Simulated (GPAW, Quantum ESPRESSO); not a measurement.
# Al K ELNES/XANES of AlWO4 (Cmmm) from DFT, part 2 of 3

Do two independent programs agree on the Al K edge of AlWO4 (Cmmm)? The same cell and functional are run with XSpectra and with GPAW.

Quantum ESPRESSO 7.5 and GPAW 26.7.0; core-hole supercells, plane-wave PAW LDA.

So far. Step 8 (Spectrum with XCH, Al atom 2 (Quantum ESPRESSO)): The total-energy difference is 1564.98 eV. One term is added: -13.88 eV, since the hole is spin-paired here and a spin-polarised one costs that much less in the free atom (computed apart). The photon energy is then 1551.10 eV. The tabulated edge of the element is 1559 eV. The functional leaves an error in such absolute values: in the free atom LDA prices this hole 7.2 eV below PBE (computed apart), and PBE is itself good to a few eV.

**11. Spectrum without a core hole, Al atom 2 (GPAW)**

This cheap baseline ignores the attraction of the hole: it shows the absorber's empty states as they are in the ground state. The data set with a hole of occupation 0 only carries the core orbital.

The input, xas.py:

```python
import numpy as np
from ase import Atoms
from ase.parallel import parprint, paropen
from gpaw import GPAW, PW, FermiDirac, Mixer, MixerDif, setup_paths
from gpaw.test import gen
setup_paths.insert(0, '.')
gen('Al', name='nch1s', xcname='LDA', corehole=(1, 0, 0), write_xml=True)
from gpaw.mpi import world
world.barrier()

atoms = Atoms('WAlO4',
    cell=[[3.17173431, -3.32172528, 0],
     [3.17173431, 3.32172528, 0],
     [0, 0, 2.82216346]],
    scaled_positions=[[0, 0, 0.5],
     [0.5, 0.5, 0],
     [0.21529261, 0.78470739, 0],
     [0.78470739, 0.21529261, 0],
     [0.69829635, 0.69829635, 0.5],
     [0.30170365, 0.30170365, 0.5]],
    pbc=True)
atoms.calc = calc = GPAW(legacy_gpaw=True, mode=PW(500, force_complex_dtype=True), xc='LDA', setups={1: 'nch1s'},
    kpts={'size': (8, 8, 12), 'gamma': True}, occupations=FermiDirac(0.1),
    charge=0, mixer=Mixer(0.1, 5, 50), maxiter=150,
    convergence={'density': 0.0001, 'eigenstates': 1e-6}, txt='scf.txt')
energy = atoms.get_potential_energy() + calc.get_reference_energy()
ef = calc.get_fermi_level()
out = dict(energy=energy, fermi=ef, forces=atoms.get_forces().tolist())
parprint(f'all-electron energy {energy:.4f} eV, Fermi level {ef:.4f} eV')
ev = np.array([[calc.get_eigenvalues(k, s) for k in range(len(calc.get_ibz_k_points()))] for s in range(calc.get_number_of_spins())])
out['homo'], out['lumo'], out['counts'] = ev[ev < ef].max(), ev[ev > ef].min(), sorted(set((ev < ef).sum((0, 2)).tolist()))
out['filled'] = (ev[:, 0] < ef).sum(1).tolist()

from ase.units import Ha
from gpaw.xas import dipole_matrix_elements
nb = int(calc.get_number_of_electrons() / 2) + 44
top = nb
nscf = calc.fixed_density(kpts={'size': (6, 6, 9), 'gamma': True},
    convergence={'eigenstates': 1.0}, txt='nscf.txt')
nscf.diagonalize_full_hamiltonian(nbands=nb)
cell = atoms.cell.array
ops = [cell.T @ U.T @ np.linalg.inv(cell.T) for U in nscf.wfs.kd.symmetry.op_scc]
E = np.arange(-25, 34, 0.1)
fwhm = np.interp(E, [4, 25], [0.9, 3.5])
Y, X, zero, highest = 0, 0, 1e9, 1e9
for spin in range(nscf.get_number_of_spins()):
    wfs = nscf.wfs
    mine = wfs.bd.get_slice()  # this rank's bands
    A = dipole_matrix_elements(wfs.setups[1])
    eps = np.zeros((wfs.kd.nibzkpts, nb))
    d = np.zeros((3, A.shape[1], wfs.kd.nibzkpts, nb), complex)
    for kpt in wfs.kpt_u:
        if kpt.s == spin and 1 in kpt.P_ani:
            eps[kpt.k, mine] = kpt.eps_n * Ha
            d[:, :, kpt.k, mine] = (kpt.weight * wfs.nspins / 2) ** 0.5 * np.inner(A, kpt.P_ani[1])
    world.sum(eps)
    world.sum(d)
    T = np.einsum('amkn,bmkn->abkn', d, d.conj()).real
    T = sum(np.einsum('ai,ijkn,bj->abkn', R, T, R) for R in ops) / len(ops)
    empty = eps > ef
    zero, highest = min(zero, eps[empty].min()), min(highest, eps[:, top - 1].min())
    lines = [(eps, T, empty)] if spin == 0 else lines + [(eps, T, empty)]
for eps, T, empty in lines:
    f = np.einsum('aakn->akn', T).reshape(3, -1)
    x = eps.ravel() - zero
    w = np.interp(x, E, fwhm) / 2.35482
    g = np.exp(-0.5 * ((E[:, None] - x) / w) ** 2) / (w * (2 * np.pi) ** 0.5)
    Y = Y + (f * empty.ravel()) @ g.T
    X = X + (f * ~empty.ravel()) @ g.T
out.update(E=E.round(2).tolist(), xas=Y.tolist(), xes=X.tolist(), zero=zero, valid=highest - zero, nk=len(eps), nb=nb)
for i in range(0, len(E), 10):
    parprint(f'{E[i]:7.2f}', *(f'{v:10.3e}' for v in Y[:, i]))
import json
with paropen('out.json', 'w') as f:
    json.dump(out, f)
```

On the command line:

```bash
$ OMP_NUM_THREADS=1 mpirun -n 4 gpaw python xas.py
```

The Al K spectrum, Al atom 2, no core hole (energy from the lowest empty level; intensity scaled to a mean of 1 over the first 20 eV; polarised curves are means over the symmetry-equivalent atoms):

```
E (eV)  isotropic  ε ∥ x  ε ∥ y  ε ∥ z
  -2.0       0.00   0.00   0.00   0.00
  -1.5       0.00   0.00   0.00   0.00
  -1.0       0.00   0.00   0.00   0.00
  -0.5       0.01   0.03   0.00   0.00
   0.0       0.06   0.13   0.01   0.04
   0.5       0.13   0.19   0.04   0.16
   1.0       0.15   0.13   0.09   0.23
   1.5       0.08   0.05   0.09   0.10
   2.0       0.02   0.01   0.04   0.01
   2.5       0.01   0.00   0.02   0.00
   3.0       0.00   0.00   0.01   0.00
   3.5       0.00   0.00   0.00   0.01
   4.0       0.03   0.00   0.04   0.05
   4.5       0.12   0.01   0.20   0.16
   5.0       0.24   0.01   0.43   0.27
   5.5       0.27   0.02   0.45   0.33
   6.0       0.22   0.10   0.26   0.31
   6.5       0.23   0.37   0.12   0.21
   7.0       0.35   0.80   0.11   0.15
   7.5       0.49   1.08   0.20   0.20
   8.0       0.51   0.96   0.31   0.27
   8.5       0.46   0.72   0.36   0.31
   9.0       0.48   0.65   0.40   0.39
   9.5       0.61   0.74   0.51   0.57
  10.0       0.78   0.93   0.68   0.74
  10.5       0.99   1.22   0.94   0.82
  11.0       1.29   1.60   1.39   0.87
  11.5       1.75   2.09   2.12   1.03
  12.0       2.30   2.59   2.96   1.35
  12.5       2.75   2.85   3.52   1.88
  13.0       2.97   2.69   3.52   2.69
  13.5       2.97   2.23   3.02   3.65
  14.0       2.83   1.79   2.32   4.37
  14.5       2.57   1.56   1.73   4.42
  15.0       2.20   1.51   1.38   3.72
  15.5       1.82   1.52   1.28   2.65
  16.0       1.50   1.53   1.34   1.65
  16.5       1.30   1.48   1.44   0.98
  17.0       1.20   1.42   1.50   0.67
  17.5       1.15   1.35   1.50   0.61
  18.0       1.15   1.30   1.45   0.69
  18.5       1.15   1.24   1.39   0.83
  19.0       1.15   1.14   1.31   0.99
  19.5       1.12   1.01   1.21   1.13
  20.0       1.05   0.88   1.08   1.21
  20.5       0.97   0.76   0.93   1.21
  21.0       0.87   0.68   0.79   1.13
  21.5       0.77   0.65   0.67   0.99
  22.0       0.67   0.63   0.56   0.82
  22.5       0.59   0.63   0.48   0.66
  23.0       0.52   0.62   0.42   0.53
  23.5       0.47   0.59   0.38   0.44
  24.0       0.44   0.56   0.36   0.39
  24.5       0.42   0.52   0.36   0.37
  25.0       0.41   0.50   0.37   0.37
  25.5       0.41   0.48   0.38   0.38
  26.0       0.43   0.48   0.41   0.40
  26.5       0.45   0.48   0.46   0.42
  27.0       0.48   0.49   0.51   0.45
  27.5       0.52   0.52   0.58   0.47
  28.0       0.57   0.55   0.66   0.50
  28.5       0.63   0.60   0.74   0.54
  29.0       0.69   0.66   0.82   0.59
  29.5       0.76   0.74   0.88   0.65
  30.0       0.82   0.82   0.92   0.73
  30.5       0.87   0.90   0.93   0.80
  31.0       0.91   0.95   0.92   0.86
  31.5       0.92   0.98   0.89   0.90
  32.0       0.92   0.99   0.86   0.92
```

Main maxima below 24 eV (height): 0.9 eV (0.15), 7.8 eV (0.52) and 13.2 eV (2.99). 

The same matrix elements for filled bands give the Al K emission of Al atom 2 (ground-state approximation; energy from the lowest empty level, largest value 1):

```
E (eV)  emission
-24.00      0.00
-23.25      0.00
-22.50      0.00
-21.75      0.00
-21.00      0.03
-20.25      0.20
-19.50      0.44
-18.75      0.29
-18.00      0.02
-17.25      0.00
-16.50      0.00
-15.75      0.00
-15.00      0.00
-14.25      0.00
-13.50      0.00
-12.75      0.00
-12.00      0.00
-11.25      0.00
-10.50      0.00
 -9.75      0.07
 -9.00      0.39
 -8.25      0.81
 -7.50      0.98
 -6.75      0.71
 -6.00      0.68
 -5.25      0.81
 -4.50      0.69
 -3.75      0.32
 -3.00      0.11
 -2.25      0.02
 -1.50      0.06
 -0.75      0.07
  0.00      0.08
  0.75      0.01
  1.50      0.00
  2.25      0.00
  3.00      0.00
```

Emission maxima: -19.4 eV (0.45), -7.8 eV (1.00), -5.0 eV (0.85) and -0.2 eV (0.08).

**12. Supercell without a hole, the energy reference (GPAW)**

Total energies of two programs can't be mixed, so the cell and mesh of GPAW's hole run get a reference energy of their own.

The input, scf.py:

```python
import numpy as np
from ase import Atoms
from ase.parallel import parprint, paropen
from gpaw import GPAW, PW, FermiDirac, Mixer, MixerDif, setup_paths
from gpaw.test import gen
setup_paths.insert(0, '.')
gen('Al', name='nch1s', xcname='LDA', corehole=(1, 0, 0), write_xml=True)
from gpaw.mpi import world
world.barrier()

atoms = Atoms('W5Al5O20',
    cell=[[0, 6.64345056, 0],
     [-6.34346862, 0, 2.82216346],
     [3.17173431, -3.32172528, 5.64432692]],
    scaled_positions=[[0.1, 0.1, 0.2],
     [0.3, 0.3, 0.6],
     [0.7, 0.7, 0.4],
     [0.5, 0.5, 0],
     [0.9, 0.9, 0.8],
     [0.1, 0.6, 0.2],
     [0.3, 0.8, 0.6],
     [0.7, 0.2, 0.4],
     [0.5, 0, 0],
     [0.9, 0.4, 0.8],
     [0.38470739, 0.6, 0.2],
     [0.58470739, 0.8, 0.6],
     [0.98470739, 0.2, 0.4],
     [0.78470739, 0, 0],
     [0.18470739, 0.4, 0.8],
     [0.81529261, 0.6, 0.2],
     [0.01529261, 0.8, 0.6],
     [0.41529261, 0.2, 0.4],
     [0.21529261, 0, 0],
     [0.61529261, 0.4, 0.8],
     [0.23965927, 0.54136292, 0.47931854],
     [0.43965927, 0.74136292, 0.87931854],
     [0.83965927, 0.14136292, 0.67931854],
     [0.63965927, 0.94136292, 0.27931854],
     [0.03965927, 0.34136292, 0.07931854],
     [0.16034073, 0.85863708, 0.32068146],
     [0.36034073, 0.05863708, 0.72068146],
     [0.76034073, 0.45863708, 0.52068146],
     [0.56034073, 0.25863708, 0.12068146],
     [0.96034073, 0.65863708, 0.92068146]],
    pbc=True)
atoms.calc = calc = GPAW(legacy_gpaw=True, mode=PW(500, force_complex_dtype=True), xc='LDA', setups={5: 'nch1s'},
    kpts={'size': (4, 3, 4), 'gamma': True}, occupations=FermiDirac(0.1),
    charge=0, mixer=Mixer(0.1, 5, 50), maxiter=150,
    convergence={'density': 0.0001, 'eigenstates': 1e-6}, txt='scf.txt')
energy = atoms.get_potential_energy() + calc.get_reference_energy()
ef = calc.get_fermi_level()
out = dict(energy=energy, fermi=ef, forces=atoms.get_forces().tolist())
parprint(f'all-electron energy {energy:.4f} eV, Fermi level {ef:.4f} eV')
ev = np.array([[calc.get_eigenvalues(k, s) for k in range(len(calc.get_ibz_k_points()))] for s in range(calc.get_number_of_spins())])
out['homo'], out['lumo'], out['counts'] = ev[ev < ef].max(), ev[ev > ef].min(), sorted(set((ev < ef).sum((0, 2)).tolist()))
out['filled'] = (ev[:, 0] < ef).sum(1).tolist()
import json
with paropen('out.json', 'w') as f:
    json.dump(out, f)
```

On the command line:

```bash
$ OMP_NUM_THREADS=1 mpirun -n 4 gpaw python scf.py
```

Reference energy: -2266303.505 eV with the cores included.

**13. Spectrum with XCH, Al atom 2 (GPAW)**

The holes are 6.6 Å apart. The excited electron is kept in the cell, where it fills the lowest empty states and screens the hole. After the field has converged, empty bands are computed with the density fixed and the dipole matrix elements are summed.

The input, xas.py:

```python
import numpy as np
from ase import Atoms
from ase.parallel import parprint, paropen
from gpaw import GPAW, PW, FermiDirac, Mixer, MixerDif, setup_paths
from gpaw.test import gen
setup_paths.insert(0, '.')
gen('Al', name='fch1s', xcname='LDA', corehole=(1, 0, 1), write_xml=True)
from gpaw.mpi import world
world.barrier()

atoms = Atoms('W5Al5O20',
    cell=[[0, 6.64345056, 0],
     [-6.34346862, 0, 2.82216346],
     [3.17173431, -3.32172528, 5.64432692]],
    scaled_positions=[[0.1, 0.1, 0.2],
     [0.3, 0.3, 0.6],
     [0.7, 0.7, 0.4],
     [0.5, 0.5, 0],
     [0.9, 0.9, 0.8],
     [0.1, 0.6, 0.2],
     [0.3, 0.8, 0.6],
     [0.7, 0.2, 0.4],
     [0.5, 0, 0],
     [0.9, 0.4, 0.8],
     [0.38470739, 0.6, 0.2],
     [0.58470739, 0.8, 0.6],
     [0.98470739, 0.2, 0.4],
     [0.78470739, 0, 0],
     [0.18470739, 0.4, 0.8],
     [0.81529261, 0.6, 0.2],
     [0.01529261, 0.8, 0.6],
     [0.41529261, 0.2, 0.4],
     [0.21529261, 0, 0],
     [0.61529261, 0.4, 0.8],
     [0.23965927, 0.54136292, 0.47931854],
     [0.43965927, 0.74136292, 0.87931854],
     [0.83965927, 0.14136292, 0.67931854],
     [0.63965927, 0.94136292, 0.27931854],
     [0.03965927, 0.34136292, 0.07931854],
     [0.16034073, 0.85863708, 0.32068146],
     [0.36034073, 0.05863708, 0.72068146],
     [0.76034073, 0.45863708, 0.52068146],
     [0.56034073, 0.25863708, 0.12068146],
     [0.96034073, 0.65863708, 0.92068146]],
    pbc=True)
atoms.calc = calc = GPAW(legacy_gpaw=True, mode=PW(500, force_complex_dtype=True), xc='LDA', setups={5: 'fch1s'},
    kpts={'size': (4, 3, 4), 'gamma': True}, occupations=FermiDirac(0.1),
    charge=-1, mixer=Mixer(0.1, 5, 50), maxiter=150,
    convergence={'density': 0.0001, 'eigenstates': 1e-6}, txt='scf.txt')
energy = atoms.get_potential_energy() + calc.get_reference_energy()
ef = calc.get_fermi_level()
out = dict(energy=energy, fermi=ef, forces=atoms.get_forces().tolist())
parprint(f'all-electron energy {energy:.4f} eV, Fermi level {ef:.4f} eV')
ev = np.array([[calc.get_eigenvalues(k, s) for k in range(len(calc.get_ibz_k_points()))] for s in range(calc.get_number_of_spins())])
out['homo'], out['lumo'], out['counts'] = ev[ev < ef].max(), ev[ev > ef].min(), sorted(set((ev < ef).sum((0, 2)).tolist()))
out['filled'] = (ev[:, 0] < ef).sum(1).tolist()

from ase.units import Ha
from gpaw.xas import dipole_matrix_elements
nb = int(calc.get_number_of_electrons() / 2) + 204
top, nb = nb, nb + 8 + nb // 12
nscf = calc.fixed_density(kpts={'size': (4, 4, 4), 'gamma': True}, nbands=nb,
    convergence={'bands': top, 'eigenstates': 5e-3}, maxiter=60, txt='nscf.txt')
cell = atoms.cell.array
ops = [cell.T @ U.T @ np.linalg.inv(cell.T) for U in nscf.wfs.kd.symmetry.op_scc]
E = np.arange(-6, 34, 0.1)
fwhm = np.interp(E, [4, 25], [0.9, 3.5])
Y, X, zero, highest = 0, 0, 1e9, 1e9
for spin in range(nscf.get_number_of_spins()):
    wfs = nscf.wfs
    mine = wfs.bd.get_slice()  # this rank's bands
    A = dipole_matrix_elements(wfs.setups[5])
    eps = np.zeros((wfs.kd.nibzkpts, nb))
    d = np.zeros((3, A.shape[1], wfs.kd.nibzkpts, nb), complex)
    for kpt in wfs.kpt_u:
        if kpt.s == spin and 5 in kpt.P_ani:
            eps[kpt.k, mine] = kpt.eps_n * Ha
            d[:, :, kpt.k, mine] = (kpt.weight * wfs.nspins / 2) ** 0.5 * np.inner(A, kpt.P_ani[5])
    world.sum(eps)
    world.sum(d)
    T = np.einsum('amkn,bmkn->abkn', d, d.conj()).real
    T = sum(np.einsum('ai,ijkn,bj->abkn', R, T, R) for R in ops) / len(ops)
    empty = eps > ef
    zero, highest = min(zero, eps[empty].min()), min(highest, eps[:, top - 1].min())
    lines = [(eps, T, empty)] if spin == 0 else lines + [(eps, T, empty)]
for eps, T, empty in lines:
    f = np.einsum('aakn->akn', T).reshape(3, -1)
    x = eps.ravel() - zero
    w = np.interp(x, E, fwhm) / 2.35482
    g = np.exp(-0.5 * ((E[:, None] - x) / w) ** 2) / (w * (2 * np.pi) ** 0.5)
    Y = Y + (f * empty.ravel()) @ g.T
    X = X + (f * ~empty.ravel()) @ g.T
out.update(E=E.round(2).tolist(), xas=Y.tolist(), xes=X.tolist(), zero=zero, valid=highest - zero, nk=len(eps), nb=nb)
for i in range(0, len(E), 10):
    parprint(f'{E[i]:7.2f}', *(f'{v:10.3e}' for v in Y[:, i]))
import json
with paropen('out.json', 'w') as f:
    json.dump(out, f)
```

On the command line:

```bash
$ OMP_NUM_THREADS=1 mpirun -n 4 gpaw python xas.py
```

[end of part 2 of 3]

[Logs are printed without paths, hosts, clocks, repeated set-up lines and the standing remarks that a program may print on its own settings, such as how far it seeks lower states.]

[Hosts, paths, dates, database ids (printed as entryN), source tags and the programs' standing remarks are cut or masked in the printed files.]

[Lists of maxima count a maximum above −3 eV only where it reaches 4 % of the highest in the window and stands out from its surroundings by 2 % of it (1.5 % where it reaches 55 %); shoulders and weaker maxima are passed over, and of the rest the first, up to two pre-edge ones and the few strongest are named.]
